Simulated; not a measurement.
# Quasiparticle gap of P (layers cut from the bulk crystal)

How far does one-shot GW move the HSE06 gap of P (layers cut from the bulk crystal)?

Main program and level: unnamed code; HSE06, then G0W0 on it, plane waves, PAW.

## 1. The structure

The cell holds 4 atoms: 4 P. Cell: a = 4.440 Å, b = 3.297 Å, c = 27.400 Å, α = 90.0°, β = 90.0°, γ = 90.0°. It derives from P. Vacuum lies along c.

The structure was relaxed with PBE-D3(BJ). The runs that relaxed it are not among those shown. The default PAW set here is soft_1. Its files were made with PBE. The Coulomb interaction is cut off across the vacuum.

## 2. The starting point: HSE06

HSE06 mixes in a quarter of exact exchange at short range.

This step: DFT, HSE06, plane waves, PAW.

The input, input.yaml:

```yaml
crystal:
  lattice:
    - [4.4396593299, 0.0, 0.0]
    - [0.0, 3.2973472277, 0.0]
    - [0.0, 0.0, 27.4]
  atoms:
    - { symbol: P, position: [0.4175149717, 0.3983795, 0.4612761587] }
    - { symbol: P, position: [0.0824850283, 0.8983795, 0.4612761587] }
    - { symbol: P, position: [0.9175149717, 0.8983795, 0.5387238413] }
    - { symbol: P, position: [0.5824850283, 0.3983795, 0.5387238413] }
  periodic: [true, true, false]
kpoints:
  mp_grid: { grid: [4, 6, 1] }
  band_path:
    path:
      - [0.0, 0.0, 0.0]
      - [0.5, 0.0, 0.0]
      - [0.5, 0.5, 0.0]
      - [0.0, 0.5, 0.0]
      - [0.0, 0.05, 0.0]
    npoints: 1
hamiltonian:
  xc: hse06
  pseudopotentials: { kind: paw, paw: { folder: "./paw" } }
scf:
  occupations: { method: fixed }
  n_extra_bands: 5
  convergence: { dr2_threshold: 1.0e-10 }
output:
  eigenvalues: true
```

Started as:

```sh
$ dft run input.yaml --threads 3 --pin off --max-ram 92160MiB --backend cuda --events-out ev --progress --plain --runs-dir out --devices 1 --max-vram 13GiB
```

Numbers of over 12 decimals in the logs are rounded to 6 here.

The program printed:

```text
scf.n_extra_bands = 5 over 10 filled bands (N_el = 20.0): the run solves 15 bands
GPUs: using 1 of 1 available (devices: 1).
Engine: dft, x86_64-unknown-linux-gnu
Pseudopotentials: kind: paw
Pseudopotential: P, paw, valence charge 5, recommended cutoff 420 eV (normal), <dir>
Functional definition: HSE06
  parameter a = 0.25
  parameter omega = 0.11/bohr
  exchange = pbe_x - a*pbe_x_sr(omega) + a*exact_x_sr(omega)
  correlation = pbe_c
davidson cushion auto → on  (no smearing: the cushion is to keep the highest requested band from converging to the state above it; pin scf.eigensolver.cushion to override)
device memory: the entry about to start is reckoned to put 1.3 GiB on a device that reports 61.7 GiB free (of which the cap on the GPU budget leaves the run 13.0 GiB)
GPU FFT provider: cuFFT
GPU libraries: cuBLAS 13.8.2, cuFFT 12.4.0, cuSOLVER 12.3.4
Crystal: 4 atoms, lattice volume = 401.111 Å³
Basis set: ecut = 420 eV, 7891 PW (Γ)
Bands: 15, of which v1, the nominal top of the filled ones, is band 10 counted from 1 (9 counted from 0)
Symmetry: 8 space group operations
Space group: Pmna (ITA 53), of the structure as read, at distance tolerance 7.4e-5 Å
k-points: 12 of 24
Non-local potential: P, projectors of the file, l = 0: 2, l = 1: 2, l = 2: 1
PAW form: soft (Blöchl's): semilocal exchange-correlation on the pseudo side does not see the compensation charge
PAW frozen core: P, regenerated for the run's functional, and the local potential with it (the file was generated under x = pbe(κ = 0.804, μ = 0.219515), c = pbe(β = 0.066725))
PAW one-centre angular grid: P, 110 points (default); XC on 64 Gauss nodes
Initial density: superposition of atomic densities (neutral atoms: chi_scale 0, normalization atom)
Initial wavefunctions: pseudopotential atomic-orbital guess
GPU buffer pool allocated for 138240 grid points (all kernels)
GPU transforms: local potential and band sums: pruned to the plane-wave sphere, on 30×24×192
Functional: x = pbe(κ = 0.804, μ = 0.219515), c = pbe(β = 0.066725), warm-up for x = pbe(κ = 0.804, μ = 0.219515) + 0.25 (exact − pbe) at short range (hse, ω = 0.207870 Å⁻¹), c = pbe(β = 0.066725); HSE06 as pw.x's `hse` composes it (authors' and Libxc's form: `xc: wpbeh`)
iter 1 solved again at ethr=4.51e-3 eV; its pass at ethr=1.00e-1 eV (dr2=9.02e-1 eV) is discarded
SCF iter   1: F=—  HF=-3022.809455 eV  |F-HF|=—  |Δ(HF+E_count)|=         —  Δρ=1.74e-2  dr2=8.83e-1  ethr=4.51e-3  ⟨swp⟩=4.9  Hψ=1237  notcnv=0
preconditioner: auto → none  [insulator: Δε(μ)=0.887 eV  Ē_g=9.322 eV  n_scr=28 (ndim 8)  ℏωp=8.3 eV  f_vac=0.742]
SCF iter   2: F=—  HF=-3022.634200 eV  |F-HF|=—  |Δ(HF+E_count)|=   1.75e-1  Δρ=8.26e-3  dr2=1.71e-1  ethr=4.42e-3  ⟨swp⟩=2.7  Hψ=418  notcnv=0  defer=1
SCF iter   3: F=—  HF=-3022.610177 eV  |F-HF|=—  |Δ(HF+E_count)|=   2.40e-2  Δρ=1.08e-3  dr2=1.76e-2  ethr=8.53e-4  ⟨swp⟩=3.2  Hψ=438  notcnv=0  defer=1
iter 4 solved again at ethr=7.29e-6 eV; its pass at ethr=8.78e-5 eV (dr2=1.46e-3 eV) is discarded
SCF iter   4: F=—  HF=-3022.606330 eV  |F-HF|=—  |Δ(HF+E_count)|=   3.85e-3  Δρ=3.94e-4  dr2=1.52e-3  ethr=7.29e-6  ⟨swp⟩=3.2  Hψ=1041  notcnv=0  defer=2
SCF iter   5: F=-3022.605861 eV  HF=-3022.605862 eV  |F-HF|=1.29e-6  |Δ(HF+E_count)|=   4.68e-4  Δρ=9.59e-5  dr2=2.10e-5  ethr=7.29e-6  ⟨swp⟩=3.4  Hψ=512  notcnv=0  defer=1
SCF 1 stopped early in 5 iterations: F = -3022.605861 eV  dr2 = 2.10e-5
  greatest PAW one-centre occupation: 0.807 electrons in one spin orbital (limit 2), on the P atom at site 2 (counted from 0), in its partial waves of l = 0
device memory: the entry about to start is reckoned to put 2.0 GiB (of the 2.1 GiB reckoned in all, the device holds 0.1 GiB already) on a device that reports 61.6 GiB free (of which the cap on the GPU budget leaves the run 12.9 GiB)
GPU FFT provider: cuFFT
GPU libraries: cuBLAS 13.8.2, cuFFT 12.4.0, cuSOLVER 12.3.4
Initial density: handed on by an earlier stage of this run
Initial wavefunctions: those handed on with the density
GPU buffer pool allocated for 138240 grid points (all kernels)
GPU transforms: local potential and band sums: pruned to the plane-wave sphere, on 30×24×192
Functional: x = pbe(κ = 0.804, μ = 0.219515) + 0.25 (exact − pbe) at short range (hse, ω = 0.207870 Å⁻¹), c = pbe(β = 0.066725); HSE06 as pw.x's `hse` composes it (authors' and Libxc's form: `xc: wpbeh`)
Exchange kernel: α = 0.2500, screened, ω = 0.2079 Å⁻¹, Wigner–Seitz truncation, v(0) = 1044.6017 eV·Å³, q-mesh 4×6×1, nearest image of the exchange supercell L = 17.76 Å, pair-density grid 30×24×192, without the augmentation charges, whose exchange is taken in its separable form by FFT convolution over the k-point mesh (the finest that the files' search goes to), smooth part of the exact exchange by density-matrix convolution in up to 7.57 GiB of GPU memory as planned if the GPU has room (build and FFT work areas not counted)
Frozen-core exchange: fock
SCF iter   1: F=—  HF=-3024.404828 eV  |F-HF|=—  |Δ(HF+E_count)|=         —  Δρ=1.89e-3  dr2=1.41e-2  ethr=1.05e-6  ⟨swp⟩=11.6  Hψ=1307  notcnv=1
preconditioner: auto → none  [insulator: Δε(μ)=1.353 eV  Ē_g=10.627 eV  n_scr=28 (ndim 8)  ℏωp=8.3 eV  f_vac=0.752]
SCF iter   2: F=—  HF=-3024.399472 eV  |F-HF|=—  |Δ(HF+E_count)|=   5.36e-3  Δρ=4.47e-4  dr2=2.37e-3  ethr=1.05e-6  ⟨swp⟩=6.8  Hψ=923  notcnv=0  defer=4
SCF iter   3: F=—  HF=-3024.407607 eV  |F-HF|=—  |Δ(HF+E_count)|=   8.13e-3  Δρ=2.76e-4  dr2=3.77e-4  ethr=1.05e-6  ⟨swp⟩=6.2  Hψ=833  notcnv=0  defer=4
SCF iter   4: F=—  HF=-3024.407478 eV  |F-HF|=—  |Δ(HF+E_count)|=   1.29e-4  Δρ=4.95e-5  dr2=6.44e-5  ethr=1.05e-6  ⟨swp⟩=3.3  Hψ=504  notcnv=0  defer=2
SCF iter   5: F=—  HF=-3024.407762 eV  |F-HF|=—  |Δ(HF+E_count)|=   2.84e-4  Δρ=6.92e-5  dr2=3.30e-5  ethr=1.28e-7  ⟨swp⟩=5.2  Hψ=707  notcnv=0  defer=6
SCF iter   6: F=-3024.407751 eV  HF=-3024.407751 eV  |F-HF|=3.50e-8  |Δ(HF+E_count)|=   1.13e-5  Δρ=4.33e-6  dr2=1.65e-6  ethr=1.28e-7  ⟨swp⟩=3.2  Hψ=529  notcnv=0  defer=1
SCF 2 stopped early in 6 iterations: F = -3024.407751 eV  dr2 = 1.65e-6
  greatest PAW one-centre occupation: 0.801 electrons in one spin orbital (limit 2), on the P atom at site 3 (counted from 0), in its partial waves of l = 0
hybrid outer 1: dexx = +1.037e-2 eV, tail = 5.32e-6 eV
GPU FFT provider: cuFFT
GPU libraries: cuBLAS 13.8.2, cuFFT 12.4.0, cuSOLVER 12.3.4
GPU buffer pool allocated for 138240 grid points (all kernels)
GPU transforms: local potential and band sums: pruned to the plane-wave sphere, on 30×24×192
Exchange kernel: α = 0.2500, screened, ω = 0.2079 Å⁻¹, Wigner–Seitz truncation, v(0) = 1044.6017 eV·Å³, q-mesh 4×6×1, nearest image of the exchange supercell L = 17.76 Å, pair-density grid 30×24×192, without the augmentation charges, whose exchange is taken in its separable form by FFT convolution over the k-point mesh (the finest that the files' search goes to), smooth part of the exact exchange by density-matrix convolution in up to 7.57 GiB of GPU memory as planned if the GPU has room (build and FFT work areas not counted)
Frozen-core exchange: fock
SCF iter   1: F=—  HF=-3024.407665 eV  |F-HF|=—  |Δ(HF+E_count)|=         —  Δρ=8.95e-6  dr2=3.36e-7  ethr=1.33e-7  ⟨swp⟩=4.2  Hψ=457  notcnv=0
preconditioner: auto → none  [insulator: Δε(μ)=1.411 eV  Ē_g=10.649 eV  n_scr=28 (ndim 8)  ℏωp=8.3 eV  f_vac=0.753]
iter 2 solved again at ethr=8.14e-11 eV; its pass at ethr=1.40e-9 eV (dr2=1.63e-8 eV) is discarded
SCF iter   2: F=—  HF=-3024.407665 eV  |F-HF|=—  |Δ(HF+E_count)|=   2.68e-8  Δρ=2.37e-6  dr2=4.45e-8  ethr=8.14e-11  ⟨swp⟩=3.7  Hψ=1122  notcnv=0  defer=1
SCF iter   3: F=—  HF=-3024.407665 eV  |F-HF|=—  |Δ(HF+E_count)|=   2.19e-7  Δρ=1.14e-6  dr2=6.92e-9  ethr=8.14e-11  ⟨swp⟩=5.9  Hψ=715  notcnv=0  defer=9
SCF iter   4: F=—  HF=-3024.407665 eV  |F-HF|=—  |Δ(HF+E_count)|=   2.20e-9  Δρ=3.71e-7  dr2=1.67e-9  ethr=2.98e-11  ⟨swp⟩=3.7  Hψ=512  notcnv=0  defer=4
SCF iter   5: F=—  HF=-3024.407665 eV  |F-HF|=—  |Δ(HF+E_count)|=   7.84e-9  Δρ=3.21e-7  dr2=6.53e-10  ethr=3.47e-12  ⟨swp⟩=6.3  Hψ=734  notcnv=0  defer=13
SCF iter   6: F=-3024.407665 eV  HF=-3024.407665 eV  |F-HF|=4.55e-13  |Δ(HF+E_count)|=  2.22e-10  Δρ=2.03e-8  dr2=6.15e-11  ethr=3.07e-12  ⟨swp⟩=3.8  Hψ=532  notcnv=0  defer=5
SCF 3 converged in 6 iterations: F = -3024.407665 eV  dr2 = 6.15e-11
  greatest PAW one-centre occupation: 0.801 electrons in one spin orbital (limit 2), on the P atom at site 1 (counted from 0), in its partial waves of l = 0
hybrid outer 2: dexx = +2.943e-7 eV, tail = 5.50e-10 eV, Δε = 6.94e-4 eV (about 8.10e-6 eV left of the loop's levels)
device memory: the entry about to start is reckoned to put 0.8 GiB on a device that reports 59.6 GiB free (of which the cap on the GPU budget leaves the run 13.0 GiB)
NSCF: frozen V_eff on 5 k-points
hybrid SCF converged: 2 outer / 12 inner (+5 warm-up), last move |dexx| = 2.94e-7 eV, tail = 5.50e-10 eV
Stability not checked: this state was not tested for a lower state beside it, because the functional holds exact exchange (a hybrid, or Hartree-Fock), whose exchange loop this test does not read (fock_operator; see scf.lower_state_search)
Free energy (F): -3024.407665 eV
Frozen-core exchange: fock
Harris-Foulkes:  -3024.407665 eV  (|F-HF|=4.55e-13)
Internal energy: -3024.407665 eV  (E = F + TS)
E sigma→0 (E₀):  -3024.407665 eV
Fermi energy:    -5.351137 eV
--- Per-component energies (eV) ---
  E_band       = -243.708482
  E_kinetic    = 273.336822
  E_local      = -13747.009297  (includes V_loc(G=0)·N_el)
  E_nonlocal   = 127.580690
  E_hartree    = 6697.354544
  E_xc         = -235.130875
  E_vxc        = -197.067345  (∫ρ·V_xc dr)
  E_exx        = -32.063245  (= α·E_x^exact, valence–valence)
  E_paw        = -2256.899508  (= ΣΔE_a)
  E_vpaw       = -31.132004  (= ΣTr[D̂ρ^β])
  E_aug_tail   = -0.000001  (compensation charges beyond the density's cutoff)
  E_ewald      = 6148.725814
  E_core_change = -0.302608  (= ΣΔE_core)
  E_smearing   = -0.000000  (= −TS)
  E_closure    = -0.000000  (closes the sum)
  Σ components = -3024.407665   (vs F -3024.407665, Δ=9.09e-13)
--- Band table (eV; the first three rows and the last of 12) ---
  k-point 0: bands = [... 6 lower, -9.1389, -7.3957, -7.2756, -5.3511, -3.9405, -3.0653, -1.7519, -0.9429, ... 1 higher]
  k-point 1: bands = [... 6 lower, -10.2224, -8.4505, -7.2550, -5.5166, -3.5930, -2.5313, -0.6099, -0.1733, ... 1 higher]
  k-point 2: bands = [... 6 lower, -9.3154, -8.4304, -7.4096, -6.4138, -3.7145, -2.6449, -2.3941, -1.8718, ... 1 higher]
  k-point 11: bands = [... 6 lower, -10.7084, -10.7084, -6.8033, -6.8033, -2.1568, -2.1568, -0.1211, -0.1211, ... 1 higher]
  the weakly bound empty levels are not read free of the cell's end (exact_exchange)
```

Elapsed: 39 s, on 1 × NVIDIA H100 80GB HBM3 (shared by 6 runs) with 3 threads of AMD EPYC 7R13 (Zen 3), shared host; peak memory 1.8 GiB; 18 s of CPU time.

This step gave:

```
gap                             : 1.411 eV
valence top at                  : Γ
conduction bottom at            : Γ
least direct gap                : 1.411 eV
cell height                     : 27.4 Å
thickness between outer atoms   : 2.122 Å
ionisation potential (top face) : 5.351 eV
electron affinity (top face)    : 3.940 eV
exact-exchange fraction         : 0.25
```

Over mesh and listed points the gap is 1.411 eV, direct, at k = Γ.

(Continued in part 2 of 2.)

[Paths, hosts, dates, memory and timing lines, banners, echoed tables and standing remarks are left out of the program output.]

[Logs are printed without paths, hosts, clocks, repeated set-up lines and the standing remarks that a program may print on its own settings, such as how far it seeks lower states.]

[Runs of the session that timed out or met a known fault of the program may be left out.]

[Cells called generated may have been cut or substituted from an entry of the Crystallography Open Database or the Materials Project.]

[Hosts, paths, dates, database ids (printed as entryN), source tags and the programs' standing remarks are cut or masked in the printed files.]
